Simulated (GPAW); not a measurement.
Consider Cu2Se (Berzelianite, F-43m).

```xyz
3
Lattice="0.0000 2.9200 2.9200 2.9200 0.0000 2.9200 2.9200 2.9200 0.0000" Properties=species:S:1:pos:R:3 pbc="T T T"
Se    0.0000    0.0000    0.0000
Cu    2.9200    2.9200    2.9200
Cu    4.3800    4.3800    4.3800
```

Absorber: atom 3, with 1 Cu at 2.53 Å, 1 Se at 2.53 Å, 1 Cu at 2.53 Å, 2 Se at 2.53 Å, 2 Cu at 2.53 Å and 1 Se at 2.53 Å (cubic, site symmetry -43m). Method: GPAW, PBE, excited-electron core hole (neutral cell), 18-atom cell with 7.2 Å between holes, 4×5×5 k points, dipole transitions, Gaussian full width 1.55 eV up to 4 eV, rising linearly to 3.5 eV at 25 eV.

The database entry behind the starting cell is an old determination (1945), so it need not match the best structure at ambient conditions.

**Question.** Predict the near-edge structure at the Cu K edge.

Main maxima up to 30 eV above the zero (height): 4.4 eV (1.36), 7.6 eV (0.92), 11.4 eV (1.56), 16.6 eV (1.18) and 26.2 eV (1.00). A K edge sees empty p states on the absorber. The total-energy difference is 9010.24 eV. One term is added: -29.93 eV, since the hole is spin-paired here and a spin-polarised one costs that much less in the free atom (computed apart). The photon energy is then 8980.31 eV. The tabulated edge of the element is 8979 eV. The functional leaves an error of a few eV in such absolute values.

The Cu K spectrum (energy from the lowest empty level; intensity scaled to a mean of 1 over the first 20 eV):

```tsv
E (eV)	intensity
-2.0	0.00
-1.4	0.01
-0.8	0.04
-0.2	0.15
0.4	0.33
1.0	0.45
1.6	0.45
2.2	0.44
2.8	0.59
3.4	0.90
4.0	1.28
4.6	1.32
5.2	0.99
5.8	0.73
6.4	0.72
7.0	0.85
7.6	0.92
8.2	0.88
8.8	0.90
9.4	1.06
10.0	1.28
10.6	1.46
11.2	1.55
11.8	1.51
12.4	1.34
13.0	1.13
13.6	1.01
14.2	1.01
14.8	1.07
15.4	1.14
16.0	1.17
16.6	1.18
17.2	1.17
17.8	1.14
18.4	1.08
19.0	1.01
19.6	0.95
20.2	0.92
20.8	0.91
21.4	0.92
22.0	0.93
22.6	0.94
23.2	0.94
23.8	0.95
24.4	0.96
25.0	0.98
25.6	1.00
26.2	1.00
26.8	1.00
27.4	0.98
28.0	0.96
28.6	0.95
29.2	0.95
29.8	0.96
30.4	0.96
31.0	0.95
31.6	0.94
```

The script folds with a Gaussian, whereas the core hole's own line is a Lorentzian, so the onset is too steep and the first peak too high. The unit cell's mesh shows no gap over 0.35 eV. That is right for a metallic compound; for a small-gap or correlated insulator it would be the fault of the functional or of the assumed magnetic order, and the hole would be screened too well. The crystal has 2 inequivalent Cu sites and not all are shown here, while a measurement adds them all. The structure is a published determination, not relaxed.

Wall times of the underlying runs (GPAW, PBE, Cu2Se, cutoff 430 eV), all on 4 MPI ranks of Arm Neoverse V2, shared host:

| run | atoms | k-mesh | spectrum's k-mesh | empty bands | core hole | wall time |
| --- | --- | --- | --- | --- | --- | --- |
| SCF | 3 | 7×7×7 | – | – | – | 5.4 s |
| core-level spectrum | 18 | 4×4×4 | 4×5×5 | 180 | XCH | 10 min |

[Banner, clock and machine lines of the logs are left out without a mark of their own.]

[Logs are printed without paths, hosts, clocks, repeated set-up lines and the standing remarks that a program may print on its own settings, such as how far it seeks lower states.]

[Hosts, paths, dates, database ids (printed as entryN), source tags and the programs' standing remarks are cut or masked in the printed files.]

[Lists of maxima count a maximum above −3 eV only where it reaches 4 % of the highest in the window and stands out from its surroundings by 2 % of it (1.5 % where it reaches 55 %); shoulders and weaker maxima are passed over, and of the rest the first, up to two pre-edge ones and the few strongest are named.]
